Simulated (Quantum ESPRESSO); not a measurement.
# TePb (Fm-3m): phonons by level of theory, part 4 of 6

Wanted: the same phonon run on TePb (Fm-3m) at several levels.

Quantum ESPRESSO 7.5; DFT LDA, scalar-relativistic, plane waves, PseudoDojo norm-conserving pseudopotentials.

So far, highest optical zone-centre mode (no LO-TO term) (cm⁻¹): step 6 (modes with the sum rule) 44.8; step 11 (PBE PseudoDojo norm-conserving, cell volume +9.2 %) 24.2.

### 14. Self-consistent run for the response, PBE+D3(BJ), GBRV ultrasoft

Level of this step: DFT PBE+D3(BJ), scalar-relativistic, plane waves, GBRV ultrasoft pseudopotentials (Quantum ESPRESSO).

File scf.in:

```
&CONTROL
  calculation = 'scf'
  prefix      = 'x'
  outdir      = './tmp'
  pseudo_dir  = './pseudo'
  tprnfor     = .true.
  tstress     = .true.
/
&SYSTEM
  ibrav           = 2
  celldm(1)       = 12.20954217
  nat             = 2
  ntyp            = 2
  ecutwfc         = 40.0
  ecutrho         = 240.0
  occupations     = 'fixed'
  nbnd            = 12
  vdw_corr        = 'grimme-d3'
  dftd3_version   = 4
  dftd3_threebody = .false.
/
&ELECTRONS
  conv_thr         = 1.0d-12
  mixing_beta      = 0.7
  electron_maxstep = 100
/
ATOMIC_SPECIES
 Te    127.6000  Te.upf
 Pb    207.2000  Pb.upf
ATOMIC_POSITIONS crystal
 Te     0.500000000   0.500000000   0.500000000
 Pb     0.000000000   0.000000000   0.000000000
K_POINTS automatic
 8 8 8 0 0 0
```

On the command line:

```console
$ OMP_NUM_THREADS=1 mpirun -n 4 pw.x -nk 4 -in scf.in > scf.out
```

What it wrote:

```text
[banners, grids, parts of the stress and lines that vanish by symmetry left out]
[banner, memory and clock lines left out]
Program PWSCF v.7.5

[...]
kinetic-energy cutoff     =      40.0000  Ry
     charge density cutoff     =     240.0000  Ry
     scf convergence threshold =      1.0E-12
[...]
Exchange-correlation= SLA  PW   PBE  PBE
                           (   1   4   3   4   0   0   0)
[...]
48 Sym. Ops., with inversion, found
[...]
number of k points=    29
[...]
End of self-consistent calculation
[...]
highest occupied, lowest unoccupied level (ev):     7.4872    8.1917
!    total energy              =    -190.77418662 Ry
[...]
convergence has been achieved in  12 iterations
[...]
atom    1 type  1   force =     0.00000000    0.00000000    0.00000000
     atom    2 type  2   force =     0.00000000    0.00000000    0.00000000
     Total force =     0.000000     Total SCF correction =     0.000000
[...]
total   stress  (Ry/bohr**3)                   (kbar)     P=        0.34
[...]
XML data file, charge density, pseudopotentials, collected wavefunctions
```

It took 8.2 s on 4 MPI ranks of Arm Neoverse V1, shared host.

Read from the output:

```
pressure          : 0.034 GPa
gap on the k-mesh : 0.7045 eV
```

### 15. Hessian of the dispersion term, PBE+D3(BJ), GBRV ultrasoft

The dispersion term is no part of the electronic response, so its second derivatives are made apart and read by ph.x.

File d3hess.in:

```
&INPUT
  prefix = 'x'
  outdir = './tmp'
  step   = 0.001
/
```

On the command line:

```console
$ d3hess.x -in d3hess.in > d3hess.out
```

What it wrote:

```text
[banner, memory and clock lines left out]
Program d3hess v.7.5

     ./tmp/x.save/

     IMPORTANT: XC functional enforced from input :
     Exchange-correlation= PBE
                           (   1   4   3   4   0   0   0)
     Any further DFT definition will be discarded
     Please, verify this is what you really want

     G-vector sticks info

     Check: negative core charge=   -0.000002

     negative rho (up, down):  1.601E-02 0.000E+00

     Differentiation step:           0.001000000000
     DFT-D3 version:    4
     DFT-D3 threebody: F
     Using a general (and memory consuming) algorithm for any q

 |G(force)| =   1.0683618979129996E-002  supercell gradient
 |G(force)| =   7.9276415771159717E-008  supercell gradient for atoms in the unit cell
 |G(force)| =   7.9276415771159717E-008  unit cell gradient

     Number of images for CN:    6   6   6

     Number of images for VdW:   14  14  14

     DFT-D3 dispersion forces in the unit cell:
     atom    1 type  1   force =    -0.00000003    0.00000003    0.00000003
     atom    2 type  2   force =     0.00000003   -0.00000003   -0.00000003

     Number of cells replicated along each semiaxis:   14  14  14

     Number of cells used for Hessian allocations:   14  14  14
     Number of cells in the supercell (Hessian):     24389
     Number of atoms in the supercell (Hessian):     48778
     Hessian allocation dimensions:    878004

     Three body terms in DFT-D3 disabled for Hessian calculation
     Displacement step:    1   1  -1

 |G(force)| =   1.3612810322982149E-002  supercell gradient
 |G(force)| =   2.0036547480453948E-007  supercell gradient for atoms in the unit cell
 |G(force)| =   2.0036547480453948E-007  unit cell gradient
     Displacement step:    1   1   1

 |G(force)| =   1.3612652274200551E-002  supercell gradient
 |G(force)| =   9.4673960640575951E-008  supercell gradient for atoms in the unit cell
 |G(force)| =   9.4673960640575951E-008  unit cell gradient
 |H(unit cell)| =   2.4218955546784700E-007
     Displacement step:    1   2  -1

 |G(force)| =   1.3612652274200146E-002  supercell gradient
 |G(force)| =   9.4673960640528133E-008  supercell gradient for atoms in the unit cell
 |G(force)| =   9.4673960640528133E-008  unit cell gradient
     Displacement step:    1   2   1

 |G(force)| =   1.3612810322982683E-002  supercell gradient
 |G(force)| =   2.0036547480296000E-007  supercell gradient for atoms in the unit cell
 |G(force)| =   2.0036547480296000E-007  unit cell gradient
 |H(unit cell)| =   2.4218955546748405E-007
     Displacement step:    1   3  -1

 |G(force)| =   1.3612652274200346E-002  supercell gradient
 |G(force)| =   9.4673960639989658E-008  supercell gradient for atoms in the unit cell
 |G(force)| =   9.4673960639989658E-008  unit cell gradient
     Displacement step:    1   3   1

 |G(force)| =   1.3612810322982437E-002  supercell gradient
 |G(force)| =   2.0036547480317743E-007  supercell gradient for atoms in the unit cell
 |G(force)| =   2.0036547480317743E-007  unit cell gradient
 |H(unit cell)| =   2.4218955546772228E-007
     Displacement step:    2   1  -1

 |G(force)| =   1.0683622122228372E-002  supercell gradient
 |G(force)| =   1.0016650600100653E-007  supercell gradient for atoms in the unit cell
 |G(force)| =   1.0016650600100653E-007  unit cell gradient
     Displacement step:    2   1   1

 |G(force)| =   1.0683861405704482E-002  supercell gradient
 |G(force)| =   1.5300733403606302E-007  supercell gradient for atoms in the unit cell
 |G(force)| =   1.5300733403606302E-007  unit cell gradient
 |H(unit cell)| =   2.0032396002533012E-007
     Displacement step:    2   2  -1

 |G(force)| =   1.0683861405704771E-002  supercell gradient
 |G(force)| =   1.5300733403764538E-007  supercell gradient for atoms in the unit cell
 |G(force)| =   1.5300733403764538E-007  unit cell gradient
     Displacement step:    2   2   1

 |G(force)| =   1.0683622122228103E-002  supercell gradient
 |G(force)| =   1.0016650599920483E-007  supercell gradient for atoms in the unit cell
 |G(force)| =   1.0016650599920483E-007  unit cell gradient
 |H(unit cell)| =   2.0032396002540728E-007
     Displacement step:    2   3  -1

 |G(force)| =   1.0683861405705198E-002  supercell gradient
 |G(force)| =   1.5300733403383471E-007  supercell gradient for atoms in the unit cell
 |G(force)| =   1.5300733403383471E-007  unit cell gradient
     Displacement step:    2   3   1

 |G(force)| =   1.0683622122227990E-002  supercell gradient
 |G(force)| =   1.0016650599755711E-007  supercell gradient for atoms in the unit cell
 |G(force)| =   1.0016650599755711E-007  unit cell gradient
 |H(unit cell)| =   2.0032396001993693E-007

     Writing Hessian on file: ./tmp/x.hess
```

It took 1.6 s on 1 thread.

### 16. Linear response at Γ, PBE+D3(BJ), GBRV ultrasoft

It starts from a fresh copy of the ground state of step 14.

File ph.in:

```
phonons
&INPUTPH
  prefix = 'x'
  outdir = './tmp'
  fildyn = 'g.dyn'
  tr2_ph = 1.0d-18
  epsil  = .true.
/
0.000000000000 0.000000000000 0.000000000000
```

On the command line:

```console
$ OMP_NUM_THREADS=1 mpirun -n 4 ph.x -nk 4 -in ph.in > ph.out
```

What it wrote:

```text
[banners, grids, parts of the stress and lines that vanish by symmetry left out]
[banner, memory and clock lines left out]
Program PHONON v.7.5

[...]
Exchange-correlation= PBE
                           (   1   4   3   4   0   0   0)
[...]
kinetic-energy cut-off    =      40.0000  Ry
     charge density cut-off    =     240.0000  Ry
     convergence threshold     =      1.0E-18
[...]
Exchange-correlation= PBE
                           (   1   4   3   4   0   0   0)
[...]
q = (   0.0000000   0.0000000   0.0000000 )
     49 Sym.Ops. (with q -> -q+G )
     G cutoff =  906.2547  (  28571 G-vectors)     FFT grid: ( 45, 45, 45)
     G cutoff =  604.1698  (  15593 G-vectors)  smooth grid: ( 36, 36, 36)
     number of k points=    29
[...]
Mode symmetry, O_h (m-3m)  point group:
[...]
Dielectric constant
[...]
End of electric fields calculation
          Dielectric constant in cartesian axis
[...]
Ey  (        0.00000       -5.81477       -0.00000 )
      Ez  (       -0.00000       -0.00000       -5.81477 )
           atom    2  Pb    Mean Z*:        5.77395
      Ex  (        5.77395        0.00000        0.00000 )
      Ey  (        0.00000        5.77395        0.00000 )
      Ez  (        0.00000        0.00000        5.77395 )
          Effective charges Sum: Mean:       -0.04082
[...]
Effective charges (d Force / dE) in cartesian axis with asr applied:
           atom    1  Te    Mean Z*:       -5.79436
[...]
atom    2  Pb    Mean Z*:        5.79436
[...]
q = (    0.000000000   0.000000000   0.000000000 )
[...]
freq (    1) =       0.012807 [THz] =       0.427186 [cm-1]
     freq (    2) =       0.012807 [THz] =       0.427186 [cm-1]
     freq (    3) =       0.012807 [THz] =       0.427186 [cm-1]
     freq (    4) =       1.322594 [THz] =      44.116993 [cm-1]
     freq (    5) =       1.322594 [THz] =      44.116993 [cm-1]
     freq (    6) =       1.322594 [THz] =      44.116993 [cm-1]
[...]
Mode symmetry, O_h (m-3m)  point group:
     freq (   1-   3) =          0.4  [cm-1]   --> T_1u G_15  G_4- I
     freq (   4-   6) =         44.1  [cm-1]   --> T_1u G_15  G_4- I
```

Wall time 2.4 min (4 MPI ranks).

Numbers from this step:

```yaml
miss_of_the_charge_sum_rule: 0.04082 e
largest_acoustic_frequency_at_the_zone_centre_before_the_sum_rule: 0.43 cm⁻¹
highest_optical_zone_centre_mode_no_lo_to_term: 44.12 cm⁻¹
lowest_optical_zone_centre_mode: 44.12 cm⁻¹
mean_high_frequency_dielectric_constant: 30.23
largest_born_charge_in_size_third_of_the_trace: 5.815 e
```

Born charge (rows field, columns displacement), before the sum rule (e), principal values of the symmetric part by kind of site:

| atom | atoms with these values | low | middle | high | mean |
| --- | --- | --- | --- | --- | --- |
| Te1 | 1 | -5.81 | -5.81 | -5.81 | -5.81 |
| Pb2 | 1 | 5.77 | 5.77 | 5.77 | 5.77 |

In full for Te1:

```
-5.81  0.00  0.00
 0.00 -5.81  0.00
 0.00  0.00 -5.81
```

The acoustic modes at Γ come out as far as 0.4 cm⁻¹ from zero, where they should vanish, a small numerical error; the Born charges miss their sum rule by 0.041 e, which is fair.

### 17. Modes with the sum rule, PBE+D3(BJ), GBRV ultrasoft

File dynmat.in:

```
&INPUT
  fildyn = 'g.dyn'
  asr    = 'simple'
  fileig = 'dynmat.eig'
  lperm  = .true.
/
```

On the command line:

```console
$ dynmat.x -in dynmat.in > dynmat.out
```

What it wrote:

```text
[banners, grids, parts of the stress and lines that vanish by symmetry left out]
[banner, memory and clock lines left out]
Program DYNMAT v.7.5

     Reading Dynamical Matrix from file g.dyn
     ...Force constants read
     ...epsilon and Z* read
     A direction for q was not specified:TO-LO splitting will be absent

     Polarizability (A^3 units)
     multiply by 0.093081 for Clausius-Mossotti correction
       156.840661    0.000000   -0.000000
         0.000000  156.840661    0.000000
[...]
IR activities are in (D/A)^2/amu units

# mode   [cm-1]    [THz]      IR
    1      0.00    0.0000    0.0000
    2      0.00    0.0000    0.0000
    3      0.00    0.0000    0.0000
    4     44.12    1.3226    9.8090
    5     44.12    1.3226    9.8090
    6     44.12    1.3226    9.8090

Electronic dielectric permittivity tensor (relative, adimensional)
[...]
... with zone-center polar mode contributions
[...]
-0.000000  189.630831   -0.000000
         0.000000   -0.000000  189.630831
```

The job ended after 0.45 s (1 thread).

Numbers from this step:

```
mean static dielectric constant : 189.6
```

Unit eigenvectors of the mass-weighted matrix after the sum rule; no LO-TO term. Modes at Γ, with each element's share of the kinetic energy:

| mode | frequency (cm⁻¹) | symmetry | Te % | Pb % |
| --- | --- | --- | --- | --- |
| 1 | 0.0 | acoustic | 38 | 62 |
| 2 | 0.0 | acoustic | 38 | 62 |
| 3 | 0.0 | acoustic | 38 | 62 |
| 4 | 44.1 | T1u | 62 | 38 |
| 5 | 44.1 | T1u | 62 | 38 |
| 6 | 44.1 | T1u | 62 | 38 |

With PBE+D3(BJ) and GBRV ultrasoft the highest optical mode lies at 44 cm⁻¹, -1.6 % from the first level, in a cell 3.8 % larger.

### 18. Check by a frozen phonon, PBE+D3(BJ), GBRV ultrasoft

The atoms are moved along one mode, by 0.015 Å at most in any Cartesian component, and the restoring forces give its frequency without the response code: a check of the response kernel of this functional.

File frozen.in:

```
&CONTROL
  calculation = 'scf'
  prefix      = 'x'
  outdir      = './tmp'
  pseudo_dir  = './pseudo'
  tprnfor     = .true.
/
&SYSTEM
  ibrav           = 2
  celldm(1)       = 12.20954217
  nat             = 2
  ntyp            = 2
  ecutwfc         = 40.0
  ecutrho         = 240.0
  occupations     = 'fixed'
  nbnd            = 12
  vdw_corr        = 'grimme-d3'
  dftd3_version   = 4
  dftd3_threebody = .false.
/
&ELECTRONS
  conv_thr         = 1.0d-11
  mixing_beta      = 0.7
  electron_maxstep = 100
/
ATOMIC_SPECIES
 Te    127.6000  Te.upf
 Pb    207.2000  Pb.upf
ATOMIC_POSITIONS crystal
 Te     0.497678382   0.502321618   0.502321618
 Pb     0.001429811  -0.001429811  -0.001429811
K_POINTS automatic
 8 8 8 0 0 0
```

On the command line:

```console
$ OMP_NUM_THREADS=1 mpirun -n 4 pw.x -nk 4 -in frozen.in > frozen.out
```

What it wrote:

```text
[banners, grids, parts of the stress and lines that vanish by symmetry left out]
[banner, memory and clock lines left out]
Program PWSCF v.7.5

[...]
kinetic-energy cutoff     =      40.0000  Ry
     charge density cutoff     =     240.0000  Ry
     scf convergence threshold =      1.0E-11
[...]
Exchange-correlation= SLA  PW   PBE  PBE
                           (   1   4   3   4   0   0   0)
[...]
8 Sym. Ops. (no inversion) found
[...]
number of k points=    59
[...]
End of self-consistent calculation
[...]
highest occupied, lowest unoccupied level (ev):     7.4857    8.1936
!    total energy              =    -190.77417431 Ry
[...]
convergence has been achieved in  12 iterations
[...]
atom    1 type  1   force =     0.00000000   -0.00054210    0.00000000
     atom    2 type  2   force =    -0.00000000    0.00054210   -0.00000000
     Total force =     0.000767     Total SCF correction =     0.000000

     XML data file, charge density, pseudopotentials, collected wavefunctions
```

It took 13 s on 4 MPI ranks.

Read from the output:

| Quantity | Value |
| --- | --- |
| gap on the k-mesh | 0.7079 eV |
| frequency from the forces | 44.5 cm⁻¹ |
| frequency from linear response | 44.1 cm⁻¹ |

The forces give 44.5 cm⁻¹ against 44.1 cm⁻¹ from linear response after the sum rule.

### 19. Relaxation, Wu-Cohen GGA, GBRV ultrasoft

The potential files stay those of the level before; they were made for another functional, which input_dft overrides.

This step: DFT Wu-Cohen GGA, scalar-relativistic, plane waves, GBRV ultrasoft pseudopotentials (Quantum ESPRESSO 7.5).

File relax.in:

```
&CONTROL
  calculation   = 'vc-relax'
  prefix        = 'x'
  outdir        = './tmp'
  pseudo_dir    = './pseudo'
  tprnfor       = .true.
  tstress       = .true.
  forc_conv_thr = 2.0d-05
  etot_conv_thr = 1.0d-07
  nstep         = 40
/
&SYSTEM
  ibrav       = 2
  celldm(1)   = 12.05717781
  nat         = 2
  ntyp        = 2
  ecutwfc     = 48
  ecutrho     = 288.0
  input_dft   = 'wc'
  occupations = 'fixed'
  nbnd        = 12
/
&ELECTRONS
  conv_thr         = 1.0d-11
  mixing_beta      = 0.7
  electron_maxstep = 100
/
&IONS
/
&CELL
  press_conv_thr = 0.2
/
ATOMIC_SPECIES
 Te    127.6000  Te.upf
 Pb    207.2000  Pb.upf
ATOMIC_POSITIONS crystal
 Te     0.500000000   0.500000000   0.500000000
 Pb     0.000000000   0.000000000   0.000000000
K_POINTS automatic
 10 10 10 0 0 0
```

On the command line:

```console
$ OMP_NUM_THREADS=1 mpirun -n 4 pw.x -nk 4 -in relax.in > relax.out
```

What it wrote:

```text
[banners, grids, parts of the stress and lines that vanish by symmetry left out]
[banner, memory and clock lines left out]
Program PWSCF v.7.5

[...]
Exchange-correlation= WC
                           (   1   4  11   4   0   0   0)
[...]
kinetic-energy cutoff     =      48.0000  Ry
     charge density cutoff     =     288.0000  Ry
     scf convergence threshold =      1.0E-11
[...]
energy convergence thresh.=      1.0E-07
     force convergence thresh. =      2.0E-05
     press convergence thresh. =      2.0E-01
     Exchange-correlation= WC
                           (   1   4  11   4   0   0   0)
[...]
48 Sym. Ops., with inversion, found
[...]
number of k points=    47
[...]
c_bands:  1 eigenvalues not converged
     c_bands:  1 eigenvalues not converged
     c_bands:  1 eigenvalues not converged
     c_bands:  1 eigenvalues not converged
[...]
charge density cutoff     =     288.0000  Ry
     scf convergence threshold =      1.0E-13
[...]
press convergence thresh. =      2.0E-01
     Exchange-correlation= WC
                           (   1   4  11   4   0   0   0)
[...]
48 Sym. Ops., with inversion, found
[...]
number of k points=    47
[...]
c_bands:  1 eigenvalues not converged
     c_bands:  3 eigenvalues not converged
[...]
End of self-consistent calculation
[...]
highest occupied, lowest unoccupied level (ev):     7.4646    8.0775
!    total energy              =    -190.48289577 Ry
[...]
convergence has been achieved in  13 iterations
[...]
atom    1 type  1   force =    -0.00000000   -0.00000000    0.00000000
     atom    2 type  2   force =    -0.00000000    0.00000000   -0.00000000
     Total force =     0.000000     Total SCF correction =     0.000000
[...]
total   stress  (Ry/bohr**3)                   (kbar)     P=        0.06
[...]
XML data file, charge density, pseudopotentials, collected wavefunctions
```

Run time: 90 s. Hardware: 4 MPI ranks.

Step by step:

| step | energy less that of the first step (eV) | largest force (eV/Å) | pressure (GPa) | volume (Å³) |
| --- | --- | --- | --- | --- |
| 1 | 0.0000 | 0.0000 | 1.38 | 64.94 |
| 2 | -0.0034 | 0.0000 | 1.02 | 65.39 |
| 3 | -0.0060 | 0.0000 | 0.64 | 65.90 |
| 4 | -0.0077 | 0.0000 | 0.09 | 66.66 |
| 5 | -0.0078 | 0.0000 | 0.00 | 66.79 |
| 6 | -0.0078 | 0.0000 | 0.00 | 66.79 |
| 7 | -0.0083 | 0.0000 | 0.01 | 66.79 |

| conventional cell, symmetrised | before | after | change |
| --- | --- | --- | --- |
| a (Å) | 6.380 | 6.441 | +0.9 % |
| b (Å) | 6.380 | 6.441 | +0.9 % |
| c (Å) | 6.380 | 6.441 | +0.9 % |
| volume (Å³/atom) | 32.47 | 33.39 | +2.9 % |

Final coordinates:

```xyz
2
Lattice="-3.2203 0.0000 3.2203 0.0000 3.2203 3.2203 -3.2203 3.2203 0.0000" Properties=species:S:1:pos:R:3 pbc="T T T"
Te   -3.2203    3.2203    3.2203
Pb    0.0000    0.0000    0.0000
```

Numbers from this step:

| Item | Value |
| --- | --- |
| volume per atom | 33.39 Å³ |
| pressure | 0.006000 GPa |
| gap on the k-mesh | 0.6129 eV |

The volume changes by +2.9 % from the cell with which this run began.

### 20. Ground state, Wu-Cohen GGA, GBRV ultrasoft

scf.in: that of step 14 with these lines changed.

```diff
@@ -9,13 +9,11 @@
 &SYSTEM
-  ibrav           = 2
-  celldm(1)       = 12.20954217
-  nat             = 2
-  ntyp            = 2
-  ecutwfc         = 40.0
-  ecutrho         = 240.0
-  occupations     = 'fixed'
-  nbnd            = 12
-  vdw_corr        = 'grimme-d3'
-  dftd3_version   = 4
-  dftd3_threebody = .false.
+  ibrav       = 2
+  celldm(1)   = 12.17081119
+  nat         = 2
+  ntyp        = 2
+  ecutwfc     = 40.0
+  ecutrho     = 240.0
+  input_dft   = 'wc'
+  occupations = 'fixed'
+  nbnd        = 12
 /
```

On the command line:

```console
$ OMP_NUM_THREADS=1 mpirun -n 4 pw.x -nk 4 -in scf.in > scf.out
```

What it wrote:

```text
[banners, grids, parts of the stress and lines that vanish by symmetry left out]
[banner, memory and clock lines left out]
Program PWSCF v.7.5

[...]
Exchange-correlation= WC
                           (   1   4  11   4   0   0   0)
[...]
kinetic-energy cutoff     =      40.0000  Ry
     charge density cutoff     =     240.0000  Ry
     scf convergence threshold =      1.0E-12
[...]
Exchange-correlation= WC
                           (   1   4  11   4   0   0   0)
[...]
48 Sym. Ops., with inversion, found
[...]
number of k points=    29
[...]
End of self-consistent calculation
[...]
highest occupied, lowest unoccupied level (ev):     7.4648    8.0775
!    total energy              =    -190.48255660 Ry
[...]
convergence has been achieved in  11 iterations
[...]
atom    1 type  1   force =     0.00000000    0.00000000    0.00000000
     atom    2 type  2   force =     0.00000000    0.00000000    0.00000000
     Total force =     0.000000     Total SCF correction =     0.000000
[...]
total   stress  (Ry/bohr**3)                   (kbar)     P=        0.44
[...]
XML data file, charge density, pseudopotentials, collected wavefunctions
```

Wall time 8 s (4 MPI ranks); 32 s of CPU time.

This step gave:

```yaml
pressure: 0.04400 GPa
gap_on_the_k_mesh: 0.6127 eV
```

[end of part 4 of 6]

[Host names and launcher messages were left out of these logs when they were recorded.]

[Logs are printed without paths, hosts, clocks, repeated set-up lines and the standing remarks that a program may print on its own settings, such as how far it seeks lower states.]

[Hosts, paths, dates, database ids (printed as entryN), source tags and the programs' standing remarks are cut or masked in the printed files.]
